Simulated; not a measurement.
# MnSe (Fm-3m): cost and accuracy of phonon frequencies, part 2 of 3

Wanted: the same phonon run on MnSe (Fm-3m) at several levels of theory.

DFT PBEsol, scalar-relativistic, plane waves, PAW (the session's first sound run).

So far. Step 6 (The orders compared): The start carried on is the antiferromagnetic, q = (0.5, 0.5, 0.5) one. Step 8 (Relaxing to small forces for the phonons): The forces vanish by symmetry and the pressure is -0.001 GPa, within the tolerances set. The cell now holds 18.55 Å³/atom. Within 0.01 Å the structure now has space group R-3m, not the Fm-3m of the start.

The database entry behind the starting cell differs from later determinations by our own check (about 0.4 % short), so it need not match the best structure at ambient conditions.

### Step 9. Phonons at this level, level PBEsol, PAW

Phonons at the base level, against which the other rungs are read.

Input file input.yaml:

```yaml
crystal:
  lattice:
    - [2.6512695772, 0.0, -2.6512695772]
    - [2.6512695772, -2.6512695772, 0.0]
    - [-2.6351867383, -2.6351867383, -5.2864563155]
  atoms:
    - { symbol: Mn, position: [0.0, 0.5, 0.5], spin: -4.46 }
    - { symbol: Mn, position: [0.0, 0.0, 0.0], spin: 4.46 }
    - { symbol: Se, position: [0.5000000003, 0.2499999998, 0.7499999995] }
    - { symbol: Se, position: [0.4999999997, 0.7500000002, 0.2500000005] }
kpoints:
  mp_grid: { grid: [12, 12, 12] }
hamiltonian:
  xc: pbesol
scf:
  occupations: { method: gaussian, width: 0.02 }
output:
  eigenvalues: true
  populations: true
magnetization:
  spin_polarized: true
phonons:
  method: dfpt
  dielectric: true
  rigid_motions: translations
```

Started as:

```sh
dft run input.yaml --threads 8 --pin off --max-ram 14336MiB --backend cpu --events-out ev --progress --plain --runs-dir out
```

Numbers of over 12 decimals in the logs are rounded to 6 here.

The program printed:

```text
[...]
Crystal: 4 atoms, lattice volume = 74.206 Å³
Basis set: ecut = 420 eV, 1443 PW (Γ), exchange–correlation on 90×90×90 points (8 copies of the dense FFT grid, shifted against one another)
Bands: 43, of which v1, the nominal top of the filled ones, is band 31 counted from 1 (30 counted from 0)
Symmetry: 12 space group operations
[...]
k-points: 189 of 1728
[...]
Starting moments: Σ|m| = 8.92 μB on 2 of 4 sites
[...]
SCF 1 converged in 12 iterations: F = -18587.042393 eV  dr2 = 2.13e-10
[...]
a single point of the input's cell can leave the moments in the input for a lower state (scf.lower_state_search): this run first made a single point of its cell. This run's own SCFs start from the density of the state that the single point found, with the moments in the input. The single point stayed on the moments in the input.
k-points: 476 of 1728 (irreducible under 2 space group operations, time reversal used)
[...]
Stability of the state it starts from, as read at its close in the collinear treatment: not read negative (Ritz values of 1 − χ₀K, real part plus size of imaginary part, from 0.95 to 1.0, by its mixing steps under the symmetry group of the SCF that read it); its run was given moments
[...]
SCF iter   4: F=-18587.042393 eV  HF=-18587.042393 eV  |F-HF|=2.18e-11  |Δ(HF+E_count)|=  9.82e-11  Δρ=1.50e-7 (↑1.39e-7 ↓1.50e-7)  dr2=3.79e-11  dr2_m=6.58e-12  M=0.000 μB ∫|m|=8.646 μB  ethr=1.00e-12  ⟨swp⟩=4.0  Hψ=169971  notcnv=0
SCF 2 converged in 4 iterations: F = -18587.042393 eV  dr2 = 3.79e-11
NSCF: frozen V_eff on 5 k-points
[...]
DFPT response loops at Γ: preconditioner auto → Resta (q_TF=auto, 2.648 Å⁻¹)  ε∞=13.9 (no band partly filled); β = 1.00, the filter's whole step (`scf.mixing.beta` (0.30) is not read by the response loops at its default; to damp them type it under 1.00, their step now; it binds the ground state too); Broyden in place of MSR1
── the response to a field inside a basis, on 14×14×12 k-points: an SCF that follows is theirs, and a resumed run solves both again ──
[...]
Bands: 32, of which v1, the nominal top of the filled ones, is band 31 counted from 1 (30 counted from 0)
k-points: 474
[...]
Eigensolver: Dense (948 Hₖ)
[...]
SCF iter   1: F=—  HF=-18587.021557 eV  |F-HF|=—  |Δ(HF+E_count)|=         —  Δρ=7.76e-5 (↑7.76e-5 ↓7.76e-5)  dr2=6.45e-6  dr2_m=1.02e-6  M=0.000 μB ∫|m|=8.646 μB  β_m=0.30  ethr=1.00e-1
[...]
SCF iter   4: F=-18587.021560 eV  HF=-18587.021560 eV  |F-HF|=3.20e-8  |Δ(HF+E_count)|=   1.30e-7  Δρ=5.63e-6 (↑5.63e-6 ↓5.62e-6)  dr2=5.63e-8  dr2_m=3.51e-9  M=0.000 μB ∫|m|=8.646 μB  ethr=8.33e-10
SCF 1 converged in 4 iterations: F = -18587.021560 eV  dr2 = 5.63e-8
[...]
WARN: field response: inside a basis, on 12×12×12 points, memory doesn't hold the 14×14×12 that were asked: take ε∞, Z* and everything formed from them with what they may err, as stated (eps_inf_uncertainty, zstar_uncertainty_e), and compare with field_mesh: kpoints on a denser kpoints.mp_grid
WARN: field response: ε∞ stands inside a basis, on 12×12×12 points; the force constants stand on the 12×12×12 k-mesh, whose period is 10.99 times the interband length at k = (0.0000, 0.0000, -0.5000) (spin ↑), direct gap 0.683 eV, under 14: take them and everything formed from them as unconverged, and compare with a denser kpoints.mp_grid
SCF converged after 4 iterations
Magnetization: 0.0000 μB (31.0000 up, 31.0000 down)
Absolute magnetization: 8.6529 μB (∫|ρ↑−ρ↓|, with the PAW one-centre terms)
[...]
Per-site moments (μB) at R_I (Å): [(-4.057642, 1.091993), (4.057642, 1.091993), (-1.2446624958581859e-8, 1.091993), (-1.2446625243847556e-8, 1.091993)]
Free energy (F): -18587.042393 eV
[...]
Internal energy: -18587.042393 eV  (E = F + TS)
E sigma→0 (E₀):  -18587.042393 eV
Fermi energy:    12.366361 eV
[...]
--- Band table (eV; the first three rows and the last of 952) ---
  k-point 0 ↑: bands = [... 27 lower, 10.7422, 10.9245, 10.9245, 10.9740, 12.9686, 12.9686, 13.0770, 14.3502, ... 8 higher]
  k-point 1 ↑: bands = [... 27 lower, 10.5191, 10.8053, 11.1559, 11.1559, 12.9645, 12.9645, 13.0821, 14.5067, ... 8 higher]
  k-point 2 ↑: bands = [... 27 lower, 10.2446, 10.4204, 11.4542, 11.4542, 12.9528, 12.9528, 13.0668, 14.6395, ... 8 higher]
  k-point 475 ↓: bands = [... 27 lower, 9.5394, 9.6999, 11.0142, 11.4541, 12.5375, 13.3950, 13.5204, 13.6219, ... 8 higher]
--- Phonons (Γ-DFPT): 3 representative perturbations + reference, on 476 of 1728 k-points (Σ response iterations 10) ---
  k mesh reduced under 2 symmetry operations, with k and −k counted as one. Each operation leaves every solved perturbation unchanged. A smaller set is not considered because the run solves the response to a homogeneous field
  ASR residual: 3.004e-4 → 0.000e0 eV/Å²; symmetrization residual: 5.466e-6 eV/Å²
  ASR residual per site (eV/Å²): 3.00e-4 2.27e-4 4.59e-5 4.59e-5
  Γ frequencies (cm⁻¹): 0.00 0.00 0.00 95.58 95.58 102.11 102.11 111.57 111.57 164.95 170.77 174.82
  ε∞ (high-frequency dielectric tensor):
       18.103491    -1.091260    -1.091260
       -1.091260    18.103491    -1.091260
       -1.091260    -1.091260    18.103491
  ε⁰ (static dielectric tensor: ions relaxed, cell fixed):
       44.600051   -10.772173   -10.772173
      -10.772173    44.600051   -10.772173
      -10.772173   -10.772173    44.600051
  ε⁰ − ε∞ (ionic part):
       26.496560    -9.680913    -9.680913
       -9.680913    26.496560    -9.680913
       -9.680913    -9.680913    26.496560
  softest optical mode at Γ: 95.58 cm⁻¹; the repairs (sum rule, projections) moved no ω² at Γ by more than (1.70 cm⁻¹)²
  Born effective charges Z* (e; rows j = field, columns β = displacement):
    site 0:
         2.96281   -0.35411   -0.35411
        -0.35411    2.96281   -0.35411
        -0.35411   -0.35411    2.96281
    site 1:
         2.96281   -0.35411   -0.35411
        -0.35411    2.96281   -0.35411
        -0.35411   -0.35411    2.96281
    site 2:
        -2.96281    0.35411    0.35411
         0.35411   -2.96281    0.35411
         0.35411    0.35411   -2.96281
    site 3:
        -2.96281    0.35411    0.35411
         0.35411   -2.96281    0.35411
         0.35411    0.35411   -2.96281
  Z* charge neutrality: 1.025e-2 e pre-enforcement
  solved inside a basis spanned on kpoints, on 12×12×12 k-points transformed towards the longest dipole, which do not settle them: ε∞ is read to err by 3.9e-1, Z* by 7.0e-2 e (field_mesh: kpoints solves on kpoints); Z* is corrected for what the basis lacks
  optical modes at Γ without the LO–TO term, one row a degenerate level:
      ω (cm⁻¹)  modes    IR ((D/Å)²/amu)
         95.58      2             0.0000
        102.11      2             0.0000
        111.57      2            31.3373
        164.95      1             0.0000
        170.77      1             7.2393
        174.82      1             0.0000
  optical modes at Γ + LO–TO along q̂ = [1.0000, 0.0000, 0.0000]:
      ω (cm⁻¹)  modes    IR ((D/Å)²/amu)
         95.58      2             0.0000
        102.11      1             0.0000
        102.11      1             0.0000
        111.57      1            15.6687
        151.00      1            12.4705
        164.95      1             0.0000
        174.82      1             0.0000
        198.06      1            10.4375
  optical modes at Γ + LO–TO along q̂ = [0.0000, 1.0000, 0.0000]:
      ω (cm⁻¹)  modes    IR ((D/Å)²/amu)
         95.58      2             0.0000
        102.11      1             0.0000
        102.11      1             0.0000
        111.57      1            15.6687
        151.00      1            12.4705
        164.95      1             0.0000
        174.82      1             0.0000
        198.06      1            10.4375
  optical modes at Γ + LO–TO along q̂ = [0.0000, 0.0000, 1.0000]:
      ω (cm⁻¹)  modes    IR ((D/Å)²/amu)
         95.58      2             0.0000
        102.11      1             0.0000
        102.11      1             0.0000
        111.57      1            15.6687
        151.00      1            12.4705
        164.95      1             0.0000
        174.82      1             0.0000
        198.06      1            10.4375
--- Löwdin populations: 4 sites ---
  site symbol       q [e]    m [muB]
     0     Mn     14.0819    -4.2866
     1     Mn     14.0819     4.2866
     2     Se     16.7802    -0.0000
     3     Se     16.7802    -0.0000
  spilling = 0.004450 (of n_electrons = 62.000000)
```

It took 8.5 min on 8 threads of Arm Neoverse V2, shared host; peak memory 8.4 GiB; 65 min of CPU time.

This step gave:

```yaml
site_moments: -4.058, 4.058, -1.24e-8, -1.24e-8 μB
sum_rule_residual_before_enforcement: 3.00e-4 eV/Å²
miss_of_the_charge_sum_rule: 0.01025 e
estimated_error_of_the_dielectric_tensor: 0.3901
estimated_error_of_the_born_charges: 0.06991 e
highest_optical_mode_at_the_zone_centre_no_lo_to_term: 174.8 cm⁻¹
lowest_optical_zone_centre_mode: 95.58 cm⁻¹
mean_high_frequency_dielectric_constant: 18.10
largest_born_charge_third_of_the_trace: 2.963 e
mean_static_dielectric_constant: 44.60
top_of_the_zone_centre_spectrum_with_the_field: 198.1 cm⁻¹
```

Without the LO-TO term. Patterns of degenerate modes are one choice out of their space. The modes at Γ (shares of kinetic energy by element, %):

| mode | frequency (cm⁻¹) | Mn % | Se % |
| --- | --- | --- | --- |
| 1 | 0.0 | 41 | 59 |
| 2 | 0.0 | 41 | 59 |
| 3 | 0.0 | 41 | 59 |
| 4 | 95.6 | 0 | 100 |
| 5 | 95.6 | 0 | 100 |
| 6 | 102.1 | 100 | 0 |
| 7 | 102.1 | 100 | 0 |
| 8 | 111.6 | 59 | 41 |
| 9 | 111.6 | 59 | 41 |
| 10 | 164.9 | 100 | 0 |
| 11 | 170.8 | 59 | 41 |
| 12 | 174.8 | 0 | 100 |

Displacements in mode 5 (95.6 cm⁻¹), the largest set to 1:
```
Mn1  0.00  0.00  0.00
Mn2  0.00  0.00  0.00
Se3 -1.00  0.62  0.38
Se4  1.00 -0.62 -0.38
```

Displacements in mode 12 (174.8 cm⁻¹), the largest set to 1:
```
Mn1  0.00  0.00  0.00
Mn2  0.00  0.00  0.00
Se3  1.00  1.00  1.00
Se4 -1.00 -1.00 -1.00
```

Optical modes at the zone centre, without and with the macroscopic field of the longitudinal modes; each column is sorted by frequency, so a row need not hold one and the same mode. Modes with and without the field, by row:

| rank among optical modes | no field (cm⁻¹) | q along (1, 0, 0) (cm⁻¹) |
| --- | --- | --- |
| 1 | 95.6 | 95.6 |
| 2 | 95.6 | 95.6 |
| 3 | 102.1 | 102.1 |
| 4 | 102.1 | 102.1 |
| 5 | 111.6 | 111.6 |
| 6 | 111.6 | 151 |
| 7 | 164.9 | 164.9 |
| 8 | 170.8 | 174.8 |
| 9 | 174.8 | 198.1 |

High-frequency dielectric tensor, which the program warns is not settled by the k meshes in reach. Tensor:

|  | x | y | z |
| --- | --- | --- | --- |
| x | 18.1 | -1.091 | -1.091 |
| y | -1.091 | 18.1 | -1.091 |
| z | -1.091 | -1.091 | 18.1 |

Born charge (rows field, columns displacement) (e), principal values of the symmetric part by kind of site:

| atom | atoms with these values | low | middle | high | mean |
| --- | --- | --- | --- | --- | --- |
| Mn1 | 2 | 2.25 | 3.32 | 3.32 | 2.96 |
| Se3 | 2 | -3.32 | -3.32 | -2.25 | -2.96 |

In full for Se3:

```
-2.96  0.35  0.35
 0.35 -2.96  0.35
 0.35  0.35 -2.96
```

Transverse modes. Lines of the infrared spectrum (strongest = 100):

| position (cm⁻¹) | relative intensity |
| --- | --- |
| 96 | 0.0 |
| 102 | 0.0 |
| 112 | 100 |
| 165 | 0.0 |
| 171 | 23 |
| 175 | 0.0 |

Acoustic zeros apart, the lowest mode solved is real, 95.6 cm⁻¹.

The log warns of the k mesh: “the force constants stand on the 12×12×12 k-mesh, whose period is 10.99 times the interband length at k = (0.0000, 0.0000, -0.5000) (spin ↑), direct gap 0.683 eV, under 14: take them and everything formed from them as unconverged”.

### Step 10. Relaxation at the next level, U eff Mn: 3.9 eV, level PBEsol+U, PAW

A Hubbard U localises the open shell, which can open a gap and change the screening of the modes. The cell is relaxed at this level first, starting from the base cell; the level goes from PBEsol, PAW to PBEsol+U, PAW.

This step: DFT PBEsol+U, scalar-relativistic, plane waves, PAW.

input.yaml, the sections that differ from step 9:

```yaml
hamiltonian:
  xc: pbesol
  hubbard: { sites: [{ species: Mn, l: d, u_eff: 3.9 }] }
output:
  forces: true
  stress: true
  eigenvalues: true
  populations: true
  write_density: true
  write_potential: true
  elf: true
  volumetric_format: npy
relax:
  adjacent_minimum: "off"
  f_tol: 0.001
  max_steps: 60
  cell: { stress_tol: 0.01 }
# crystal, kpoints, scf, magnetization: as in step 9
# phonons: removed
```

The program printed:

```text
Mn: projections on atomic orbitals take those of the free atom [Ne] 3s2 3p6 3d5 4s2, of charge +0.00 (hamiltonian.pseudopotentials.projection_atoms); the dataset's partial waves leave at most 9.0e-7 of an orbital's norm unspanned inside its sphere
[...]
- { symbol: Mn, position: [0, 0, 0] }
    - { symbol: Se, position: [0.500000, 0.250000, 0.750000] }
    - { symbol: Se, position: [0.500000, 0.750000, 0.250000] }
--- Löwdin populations: 4 sites ---
  site symbol       q [e]    m [muB]
     0     Mn     13.8858    -4.6830
     1     Mn     13.8858     4.6830
     2     Se     16.9777     0.0000
     3     Se     16.9777     0.0000
  spilling = 0.004405 (of n_electrons = 62.000000)
[key lines of the parts left out:]
SCF converged after 8 iterations
Magnetization: 0.0000 μB (31.0000 up, 31.0000 down)
Free energy (F): -18585.350659 eV
Fermi energy:    11.088873 eV
P = ⅓ Tr σ = -0.0054 GPa (-0.054 kbar)
```

It took 51 s on 8 threads; peak memory 1.5 GiB; 6.4 min of CPU time.

Step by step:

| step | energy less that of the first step (eV) | largest force component (eV/Å) | pressure (GPa) | volume (Å³) |
| --- | --- | --- | --- | --- |
| 1 | 0.0000 | 0.0000 | 6.97 | 74.21 |
| 2 | -0.1254 | 0.0000 | -0.93 | 81.75 |
| 3 | -0.1289 | 0.0000 | -0.12 | 80.78 |
| 4 | -0.1289 | 0.0000 | 0.00 | 80.65 |
| 5* | -0.1303 | 0.0000 | -0.01 | 80.65 |

Relaxation steps marked * repeat the geometry before them on a plane-wave basis chosen anew for their cell, so energy and pressure can jump there.

The run keeps the 12 symmetry operations that it works with, so distortions that break them were not tested.

| conventional cell, symmetrised | before | after | change |
| --- | --- | --- | --- |
| a (Å) | 3.749 | 3.856 | +2.8 % |
| b (Å) | 3.749 | 3.856 | +2.8 % |
| c (Å) | 9.142 | 9.397 | +2.8 % |
| volume (Å³/atom) | 18.55 | 20.16 | +8.7 % |

Final coordinates:

```cif
data_structure
_symmetry_space_group_name_H-M 'P 1'
_symmetry_Int_Tables_number 1
_cell_length_a 3.8555
_cell_length_b 3.8555
_cell_length_c 6.6482
_cell_angle_alpha 90.000
_cell_angle_beta 73.144
_cell_angle_gamma 60.000
_cell_volume 80.65
loop_
_atom_site_label
_atom_site_type_symbol
_atom_site_fract_x
_atom_site_fract_y
_atom_site_fract_z
_atom_site_occupancy
Mn1 Mn 0.00000 0.50000 0.50000 1
Mn2 Mn 0.00000 0.00000 0.00000 1
Se3 Se 0.50000 0.25000 0.75000 1
Se4 Se 0.50000 0.75000 0.25000 1
```

Numbers from this step:

- absolute magnetization: 9.460 μB
- site moments: -4.462, 4.462, 1.06e-8, 1.06e-8 μB
- pressure: -0.005407 GPa
- gap on the k-mesh: 1.376 eV
- volume per atom: 20.16 Å³
- gap by spin: 1.376, 1.376 eV
- direct gap on mesh: 2.018 eV

Spin density in the bc plane at fractional x = 0.500, with atoms of Se within 0.2 Å of it.

Ten even steps from '_' (-1.23 × 1e-2 e/Å³) to '@' (1.23 × 1e-2 e/Å³), each cell a mean:
```
==============++**##%%%%##++
==------------==**%%@@@@##++
--::--====--::--++%%@@@@##++
----++****==----++##%%%%**==
--==++++++++==--==******++==
====++====++======++++++++==
++++========++++++==----==++
****==::--==****==--::::--++
**##++====**##**==::____::==
**####****##**++--..____::==
++++**++****++==--..__..::--
======--==========--::::--==
==--::....::==++++++++++++++
++--..____::==++************
**==..____::==**##**++++**##
**==::....--++****==----++**
**++------==++**++========++
++++========++++++==++++==++
====++****++======++++++++==
--++**####**==----++##**++--
--++##@@@@##++--::==++++--::
==**%%@@@@##++--::::----::--
++**%%@@%%##**====--==----==
++++**####**++++++++**++++++
```
Columns run along b (3.9 Å), rows up along c (6.6 Å). Atoms in or near the plane, at fractional coordinates: Se at (0.25, 0.75), Se at (0.75, 0.25).

ELF of down spins in the bc plane at fractional x = 0.500, with atoms of Se within 0.2 Å of it. It is the smooth field of the valence electrons, not physical close to the nuclei.

Values, 24 rows by 14 columns, each cell a mean:
```
0.26 0.39 0.53 0.59 0.58 0.49 0.36 0.21 0.14 0.12 0.12 0.12 0.12 0.15
0.50 0.63 0.71 0.73 0.73 0.69 0.61 0.42 0.24 0.11 0.07 0.07 0.14 0.28
0.69 0.75 0.77 0.77 0.77 0.77 0.74 0.64 0.45 0.19 0.08 0.10 0.26 0.50
0.76 0.78 0.73 0.67 0.68 0.76 0.78 0.73 0.59 0.28 0.11 0.14 0.38 0.64
0.78 0.76 0.55 0.35 0.39 0.64 0.77 0.76 0.64 0.33 0.13 0.17 0.44 0.68
0.78 0.72 0.39 0.13 0.18 0.52 0.75 0.76 0.64 0.33 0.14 0.17 0.44 0.68
0.77 0.74 0.49 0.25 0.29 0.59 0.76 0.74 0.60 0.29 0.13 0.16 0.39 0.65
0.74 0.78 0.71 0.62 0.64 0.75 0.78 0.69 0.49 0.22 0.12 0.13 0.29 0.55
0.65 0.75 0.78 0.78 0.78 0.78 0.73 0.57 0.34 0.16 0.11 0.12 0.20 0.40
0.45 0.61 0.70 0.73 0.73 0.68 0.58 0.36 0.20 0.12 0.10 0.10 0.13 0.23
0.21 0.33 0.45 0.51 0.50 0.42 0.30 0.16 0.11 0.10 0.10 0.10 0.10 0.12
0.11 0.15 0.20 0.23 0.23 0.18 0.13 0.10 0.11 0.14 0.16 0.15 0.13 0.11
0.14 0.10 0.10 0.11 0.11 0.10 0.11 0.17 0.27 0.38 0.43 0.42 0.35 0.25
0.29 0.16 0.11 0.10 0.10 0.12 0.18 0.37 0.53 0.65 0.69 0.68 0.62 0.50
0.52 0.30 0.14 0.10 0.11 0.18 0.35 0.61 0.72 0.77 0.78 0.78 0.76 0.70
0.67 0.45 0.20 0.12 0.13 0.27 0.52 0.73 0.78 0.75 0.69 0.70 0.77 0.77
0.73 0.57 0.27 0.13 0.15 0.36 0.62 0.76 0.76 0.57 0.37 0.41 0.65 0.77
0.76 0.63 0.32 0.14 0.17 0.43 0.67 0.78 0.72 0.39 0.14 0.18 0.52 0.75
0.76 0.64 0.33 0.14 0.17 0.44 0.68 0.78 0.74 0.48 0.24 0.28 0.58 0.76
0.74 0.61 0.30 0.12 0.15 0.40 0.65 0.77 0.78 0.70 0.60 0.62 0.74 0.78
0.68 0.50 0.22 0.09 0.11 0.30 0.55 0.72 0.77 0.78 0.77 0.77 0.78 0.76
0.50 0.30 0.13 0.07 0.08 0.17 0.35 0.58 0.69 0.74 0.76 0.75 0.73 0.67
0.25 0.15 0.11 0.10 0.10 0.12 0.17 0.31 0.46 0.58 0.64 0.63 0.55 0.42
0.16 0.16 0.21 0.26 0.25 0.19 0.15 0.16 0.22 0.31 0.38 0.36 0.28 0.20
```
Columns run along b (3.9 Å), rows up along c (6.6 Å). Atoms in or near the plane, at fractional coordinates: Se at (0.25, 0.75), Se at (0.75, 0.25).

Valence density in the bc plane at fractional x = 0.500, with atoms of Se within 0.2 Å of it. It is the smooth field of the valence electrons, not physical close to the nuclei.

Values in e/Å³, 24 rows by 14 columns, each cell a mean:
```
 0  0  0  0  0  0  0  0  0  0  0  0  0  0
 0  0  0  0  0  0  0  0  0  0  0  0  0  0
 0  0  1  1  1  1  0  0  0  0  0  0  0  0
 0  1  2  4  3  1  1  0  0  0  0  0  0  0
 1  2  7 16 14  4  1  0  0  0  0  0  0  0
 1  2 14 35 30  8  2  1  0  0  0  0  0  0
 1  2 10 24 21  6  1  0  0  0  0  0  0  0
 1  1  3  5  5  2  1  0  0  0  0  0  0  0
 0  1  1  1  1  1  0  0  0  0  0  0  0  0
 0  0  0  0  0  0  0  0  0  0  0  0  0  0
 0  0  0  0  0  0  0  0  0  0  0  0  0  0
 0  0  0  0  0  0  0  0  0  0  0  0  0  0
 0  0  0  0  0  0  0  0  0  0  0  0  0  0
 0  0  0  0  0  0  0  0  0  0  0  0  0  0
 0  0  0  0  0  0  0  0  0  1  1  1  1  0
 0  0  0  0  0  0  0  0  1  2  4  3  1  1
 0  0  0  0  0  0  0  1  2  7 16 14  4  1
 1  0  0  0  0  0  0  1  2 14 35 30  8  2
 0  0  0  0  0  0  0  1  2 10 24 21  6  1
 0  0  0  0  0  0  0  1  1  3  5  5  2  1
 0  0  0  0  0  0  0  0  1  1  1  1  1  0
 0  0  0  0  0  0  0  0  0  0  0  0  0  0
 0  0  0  0  0  0  0  0  0  0  0  0  0  0
 0  0  0  0  0  0  0  0  0  0  0  0  0  0
```
Columns run along b (3.9 Å), rows up along c (6.6 Å). Atoms in or near the plane, at fractional coordinates: Se at (0.25, 0.75), Se at (0.75, 0.25).

The volume is 20.16 Å³/atom, +8.7 % against the base level.

(Continued in part 3 of 3.)

[Logs are printed without paths, hosts, clocks, repeated set-up lines and the standing remarks that a program may print on its own settings, such as how far it seeks lower states.]

[Hosts, paths, dates, database ids (printed as entryN), source tags and the programs' standing remarks are cut or masked in the printed files.]
